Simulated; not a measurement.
# The vacancy V_O in Al2O3 (R-3c) at charge +1

One charge state (+1) of a vacancy in Al2O3 (R-3c), run in a cell of 80 host atoms with 1 O taken out.

Calculated with an electronic-structure code; plane-wave PAW DFT, r2SCAN and PBE; relaxation and single points of a defect supercell at fixed charge in a uniform background.

Report form: the programs' logs are mostly left out.

### 1. Starting point

The cell holds 79 atoms: 32 Al and 47 O. Its edges and angles: a = 10.259 Å, b = 10.259 Å, c = 10.259 Å, α = 55.3°, β = 55.3°, γ = 55.3°. It derives from Al2O3 (space group R-3c). Nearest the centre at fractional (0.625, 0.278, 0.472): Al41 at 1.86 Å, Al2 at 1.86 Å, Al53 at 1.97 Å, Al52 at 1.97 Å, O16 at 2.53 Å, O79 at 2.53 Å, O57 at 2.62 Å, O18 at 2.62 Å. The cell carries charge +1.

Screening for the image-charge correction: ε∞ = (3.28, 3.28, 3.25), ε0 = (9.55, 9.55, 11.60), computed on the host (DFPT, PBEsol).

The cell's shortest repeat is 9.5 Å.

Spin is on, and the cell's moment is fixed at 1 μB.

### 2. Relaxation, r2SCAN

Each atom starts 0.05 Å or so off its site in a random direction: a symmetric start keeps its symmetry, and would miss off-centre moves and Jahn–Teller distortions. Forces are taken at one point at (¼, ¼, ¼). The cell holds 1 electron fewer than the neutral one, with a uniform background that keeps it neutral on the whole. The electron count is odd, so at least one spin is unpaired; this run locks the moment at 1 μB.

qp1_M1.relax/input.yaml

```yaml
crystal:
  lattice:
    - [2.37936662, 1.37372796, 4.3315957]
    - [-2.37936662, 1.37372796, 4.3315957]
    - [0.0, -2.74745592, 4.3315957]
  atoms:
    - { symbol: Al, position: [0.6480888, 0.6480888, 0.6480888] }
    - { symbol: Al, position: [0.8519112, 0.8519112, 0.8519112] }
    - { symbol: Al, position: [0.1480888, 0.1480888, 0.1480888] }
    - { symbol: Al, position: [0.3519112, 0.3519112, 0.3519112] }
    - { symbol: O, position: [0.44363392, 0.05636608, 0.75] }
    - { symbol: O, position: [0.94363392, 0.25, 0.55636608] }
    - { symbol: O, position: [0.05636608, 0.75, 0.44363392] }
    - { symbol: O, position: [0.75, 0.44363392, 0.05636608] }
    - { symbol: O, position: [0.25, 0.55636608, 0.94363392] }
    - { symbol: O, position: [0.55636608, 0.94363392, 0.25] }
  supercell: [2, 2, 2]
  defects: [{ vacancy: 48 }]
total_charge: 1
basis:
  ecutwfc: 500
  xc_grid: 2
hamiltonian:
  xc: r2scan
kpoints:
  mp_grid: { grid: [1, 1, 1], shift: [0.25, 0.25, 0.25] }
magnetization:
  spin_polarized: true
  initial_magnetization: 1
  spin_locking: { lock_magnetization: hard }
scf:
  occupations: { method: fixed }
  max_iter: 100
output:
  forces: true
  charged_corrections: { epsilon: [3.28, 3.28, 3.25], static_epsilon: [9.55, 9.55, 11.6] }
relax:
  f_tol: 0.02
  max_steps: 80
  random_displacement: { amplitude: 0.05, seed: 131 }
checkpoint:
  write: "../qp1_M1.relax.run"
  compress: false
  write_wavefunctions: true
  write_every: 100000
```

Started as:

```sh
> dft run input.yaml --threads 4 --pin off --max-ram 6594MiB --backend cpu --events-out ev --progress --plain --runs-dir out
```

Run time: 2.6 min. Hardware: 4 threads of Arm Neoverse V2, shared host; peak memory 3 GiB.

The steps of the relaxation:

```
step  energy less that of the first step (eV)  largest force component (eV/Å)
   1                                   0.0000                          2.9694
   2                                  -1.7527                          1.1170
   3                                  -2.5867                          0.0694
   4                                  -2.5896                          0.0103
```

The atoms that moved most (Å, from the sites as typed, ahead of the random displacement, the mean shift of all atoms taken out):

```
atom      dx      dy      dz  length
Al41   0.038   0.086   0.066   0.114
 Al2  -0.092   0.010  -0.065   0.113
Al53   0.046  -0.061   0.066   0.101
Al52   0.030  -0.071  -0.066   0.101
 O79  -0.055   0.027   0.008   0.061
 O16   0.004   0.060  -0.008   0.061
 O56   0.020   0.028  -0.036   0.049
 O45  -0.034  -0.003   0.035   0.049
```

The largest force component ends at 0.0103 eV/Å, within the tolerance of 0.02 eV/Å. The energy fell by 2.59 eV, counted from the randomly displaced start.

The atoms nearest to the centre after the run:

```
atom  distance (Å)
 Al2         1.967
Al41         1.972
Al52         2.066
Al53         2.072
 O79         2.463
 O16         2.464
 O18         2.591
 O57         2.597
```

### 3. Levels and charges at this geometry

This run also reports how far each state near the gap is spread, and the spin density at the nuclei.

qp1_M1.point/input.yaml

```yaml
crystal:
  checkpoint: "../qp1_M1.relax.run"
  host: checkpoint
total_charge: 1
basis:
  ecutwfc: 500
  xc_grid: 2
hamiltonian:
  xc: r2scan
kpoints:
  mp_grid: { grid: [1, 1, 1], shift: [0.25, 0.25, 0.25] }
magnetization:
  spin_polarized: true
  initial_magnetization: 1
  spin_locking: { lock_magnetization: hard }
scf:
  occupations: { method: fixed }
  max_iter: 100
output:
  forces: true
  eigenvalues: true
  charged_corrections:
    epsilon: [3.28, 3.28, 3.25]
    static_epsilon: [9.55, 9.55, 11.6]
    defect_position: [0.625, 0.278073, 0.471927]
  eigenstates: { localisation: true }
  populations: true
  efg: {}
checkpoint:
  read: "../qp1_M1.relax.run"
  write: "../qp1_M1.point.run"
  compress: false
  write_wavefunctions: false
  write_every: 100000
```

The job ended after 36 s (4 threads; peak memory 2.6 GiB).

From eigenstates.tsv, first k-point; energies on the run's zero. The participation number counts the atoms that a state is spread over, of 79; bands count from 0.

```
spin  band  energy (eV)  occupation  participation  largest share on  share
down   182        6.944        1.00           35.9               O17   0.06
down   183        6.953        1.00           34.7               O27   0.07
down   184        6.987        1.00           41.8               O19   0.04
down   185        7.000        1.00           33.6               O66   0.06
down   186        7.149        1.00           43.8               O39   0.04
down   187        7.154        1.00           46.9               O36   0.03
down   188       11.688        0.00           10.3               Al2   0.18
down   189       14.883        0.00           75.1               Al2   0.02
down   190       15.702        0.00           12.2              Al41   0.18
down   191       16.087        0.00           16.0              Al53   0.11
down   192       16.192        0.00           40.2               Al2   0.07
  up   183        6.947        1.00           36.3               O27   0.07
  up   184        6.980        1.00           40.7               O19   0.04
  up   185        6.994        1.00           33.3               O66   0.06
  up   186        7.144        1.00           43.1               O39   0.04
  up   187        7.148        1.00           46.0               O36   0.03
  up   188        9.700        1.00            9.9               Al2   0.19
  up   189       14.637        0.00           19.3              Al41   0.14
  up   190       14.991        0.00           29.0              Al41   0.11
  up   191       15.419        0.00           11.6              Al52   0.14
  up   192       15.937        0.00           29.8              Al53   0.07
  up   193       16.530        0.00           53.6              Al53   0.06
```

Under r2SCAN at one point at (¼, ¼, ¼), the highest filled state is spin up, spread over 10 of 79 atoms, and the lowest empty one, 1.99 eV above it, is spin down, spread over 10 of 79 atoms.

Löwdin populations of the atoms near the centre, and their excess over far atoms of the same element, which can also hold differences between inequivalent host sites (the log counts sites from 0):

```
atom  distance from the centre (Å)  electrons  excess
 Al2                          1.97      1.756   0.118
Al41                          1.97      1.755   0.117
Al52                          2.07      1.692   0.055
Al53                          2.07      1.692   0.055
 O79                          2.46      6.823  -0.011
 O16                          2.46      6.823  -0.011
 O18                          2.59      6.822  -0.011
 O57                          2.60      6.822  -0.011
```

The atoms' spheres hold 0.28 of the 1 μB, none over 0.03 μB.

Isotropic hyperfine couplings from the contact spin densities (Fermi contact term with core polarisation, no dipolar part), the largest:

```
atom  isotope  distance from the centre (Å)  contact spin density (e/Å³)  A (MHz)
 Al2     27Al                          1.97                        0.906    156.6
Al41     27Al                          1.97                        0.896    154.8
Al52     27Al                          2.07                        0.180     31.1
Al53     27Al                          2.07                        0.178     30.8
 O18      17O                          2.59                        0.319    -28.6
 O57      17O                          2.60                        0.317    -28.5
 O16      17O                          2.46                        0.310    -27.9
 O79      17O                          2.46                        0.310    -27.9
 O47      17O                          2.70                        0.185    -16.6
 O64      17O                          2.71                        0.185    -16.6
```

### 4. Single point, PBE

PBE on the same structure is run to see how far the result rests on the functional, though not on the errors that semilocal functionals share. This run also reports how far each state near the gap is spread, and the spin density at the nuclei.

qp1_M1.pbe/input.yaml, as its differences from qp1_M1.point/input.yaml of step 3:

```diff
@@ -5,6 +5,6 @@
 basis:
-  ecutwfc: 500
+  ecutwfc: 420
   xc_grid: 2
 hamiltonian:
-  xc: r2scan
+  xc: pbe
 kpoints:
@@ -16,3 +16,3 @@
 scf:
-  occupations: { method: fixed }
+  occupations: { method: fermi_dirac, width: 0.01 }
   max_iter: 100
@@ -29,4 +29,3 @@
 checkpoint:
-  read: "../qp1_M1.relax.run"
-  write: "../qp1_M1.point.run"
+  write: "../qp1_M1.pbe.run"
   compress: false
```

Wall time 40 s (4 threads); peak memory 2.1 GiB.

Under PBE at one point at (¼, ¼, ¼) the largest force component on this structure is 0.14 eV/Å, so it isn't at rest in these settings.

Under PBE at one point at (¼, ¼, ¼), the highest filled state is spin up, spread over 10 of 79 atoms, and the lowest empty one, 1.57 eV above it, is spin down, spread over 11 of 79 atoms.

The atoms' spheres hold 0.26 of the 1 μB, none over 0.03 μB.

Contact couplings A = (2/3) μ0 ge μB gN μN ρs / (2S h), for each element's most abundant magnetic isotope:

```
atom  isotope  distance from the centre (Å)  contact spin density (e/Å³)  A (MHz)
 Al2     27Al                          1.97                        0.906    156.5
Al41     27Al                          1.97                        0.896    154.8
Al52     27Al                          2.07                        0.210     36.3
Al53     27Al                          2.07                        0.209     36.1
 O18      17O                          2.59                        0.293    -26.3
```

### 5. A faulty input

The same state is set up once more, with less care.

qp1_M1.try0/input.yaml

```yaml
crystal:
  lattice:
    - [4.75873324, 2.74745592, 8.6631914]
    - [-4.75873324, 2.74745592, 8.6631914]
    - [0.0, -5.49491184, 8.6631914]
  atoms:
    - { symbol: Al, position: [0.32317147, 0.32334317, 0.32276849] }
    - { symbol: Al, position: [0.41446948, 0.43409493, 0.42235097] }
[... 13 atom lines left out ...]
    - { symbol: O, position: [0.47567971, 0.12829961, 0.77066815] }
[... 1 atom line left out ...]
    - { symbol: O, position: [0.3774601, 0.22283105, 0.52774581] }
[... 22 atom lines left out ...]
    - { symbol: Al, position: [0.83583822, 0.32818528, 0.3162458] }
[... 3 atom lines left out ...]
    - { symbol: O, position: [0.71949483, 0.03330057, 0.37684755] }
[... 1 atom line left out ...]
    - { symbol: O, position: [0.52827136, 0.37554821, 0.22426256] }
[... 4 atom lines left out ...]
    - { symbol: Al, position: [0.57042154, 0.06450388, 0.58018867] }
    - { symbol: Al, position: [0.67972032, 0.17024739, 0.68602027] }
[... 2 atom lines left out ...]
    - { symbol: O, position: [0.53071044, 0.3736041, 0.71714246] }
    - { symbol: O, position: [0.87268171, 0.22272607, 0.52759104] }
[... 6 atom lines left out ...]
    - { symbol: O, position: [0.72191662, 0.52617447, 0.37489493] }
[... 14 atom lines left out ...]
    - { symbol: O, position: [0.77446659, 0.97987099, 0.62213046] }
  host:
    repeats: [2, 2, 2]
    atoms:
      - { symbol: Al, position: [0.6480888, 0.6480888, 0.6480888] }
      - { symbol: Al, position: [0.8519112, 0.8519112, 0.8519112] }
      # ... 8 more atoms of the perfect host
total_charge: 1
basis:
  ecutwfc: 500
  xc_grid: 2
hamiltonian:
  xc: r2scan
  hubbard: { sites: [{ species: O, l: p, u_eff: 40.0 }] }
kpoints:
  mp_grid: { grid: [1, 1, 1], shift: [0.25, 0.25, 0.25] }
magnetization:
  spin_polarized: true
  initial_magnetization: 1
  spin_locking: { lock_magnetization: hard }
scf:
  occupations: { method: fixed }
  max_iter: 80
output:
  forces: true
  eigenvalues: true
  charged_corrections:
    epsilon: [3.28, 3.28, 3.25]
    static_epsilon: [9.55, 9.55, 11.6]
    defect_position: [0.625, 0.278073, 0.471927]
```

The job ended after 59 s (4 threads; peak memory 2.9 GiB).

The run finished. A setting was moved off its sound value on purpose, so it serves as a test and not as the result.

The fault put into the input: an enormous or negative U.

What was changed: hamiltonian.hubbard = {"sites": [{"species": "O", "l": "p", "u_eff": 40.0}]}.

From the caveats of place-levels on the r2SCAN run of this state at one point at (¼, ¼, ¼), each cut to its opening words:

- charge +1 (1 μB): how wide its charge is, is not read beside other atoms or cores, and a band state would take no correction
- charge +1 (1 μB): flagged: stability check not made

### 6. Results

```
charge                                                                     : +1
total moment                                                               : 1.00 μB, locked in the input
energy gained in the first finished relaxation of this state as set up     : 2.59 eV, from the randomly displaced start
largest displacement from the ideal sites (r2SCAN)                         : 0.11 Å
atoms nearest to the centre (r2SCAN)                                       : Al 1.97, Al 1.97, Al 2.07, Al 2.07, O 2.46, O 2.46 Å
correction by place-levels, image charge and alignment (r2SCAN)            : 0.10 eV
highest filled state at the first k-point (r2SCAN, one point at (¼, ¼, ¼)) : spin up, spread over 10 of 79 atoms
lowest empty state at the first k-point (r2SCAN, one point at (¼, ¼, ¼))   : 1.99 eV above it, spin down, spread over 10 of 79 atoms
largest contact hyperfine coupling (r2SCAN, one point at (¼, ¼, ¼))        : 157 MHz (27Al, Al2)
highest filled state at the first k-point (PBE, one point at (¼, ¼, ¼))    : spin up, spread over 10 of 79 atoms
lowest empty state at the first k-point (PBE, one point at (¼, ¼, ¼))      : 1.57 eV above it, spin down, spread over 11 of 79 atoms
largest contact hyperfine coupling (PBE, one point at (¼, ¼, ¼))           : 156 MHz (27Al, Al2)
```

In words: At charge +1 the cell relaxes by 2.59 eV from its start (a figure that depends in part on that start) in its first finished relaxation; after the last one (r2SCAN) atoms stand up to 0.11 Å from the ideal sites; at the first k-point (r2SCAN, one point at (¼, ¼, ¼)) the highest filled state is spread over 10 of 79 atoms and the lowest empty one lies 1.99 eV above it. place-levels (r2SCAN) holds charge +1 at 1 μB, and puts (+2/+1) at 2.54 eV and (+1/0) at 3.26 eV above the valence top, with a gap of 7.14 eV. The energy fell by 2.590 eV from the randomly displaced start; against the sites as typed, Al41 ends farthest off, by 0.11 Å, once the mean shift is taken out. Limits (r2SCAN results): one k-point off the zone centre stands for the whole zone; r2SCAN makes the gap too small and tends to spread out bound carriers.

[Logs are printed without paths, hosts, clocks, repeated set-up lines and the standing remarks that a program may print on its own settings, such as how far it seeks lower states.]

[Hosts, paths, dates, database ids (printed as entryN), source tags and the programs' standing remarks are cut or masked in the printed files.]

[A defect's name tells the site on which it was built; relaxed atoms can leave that site.]

[For some hosts the program warned that the k-mesh of the response run may be too coarse for force constants and the static dielectric constant; such warnings are not shown here.]
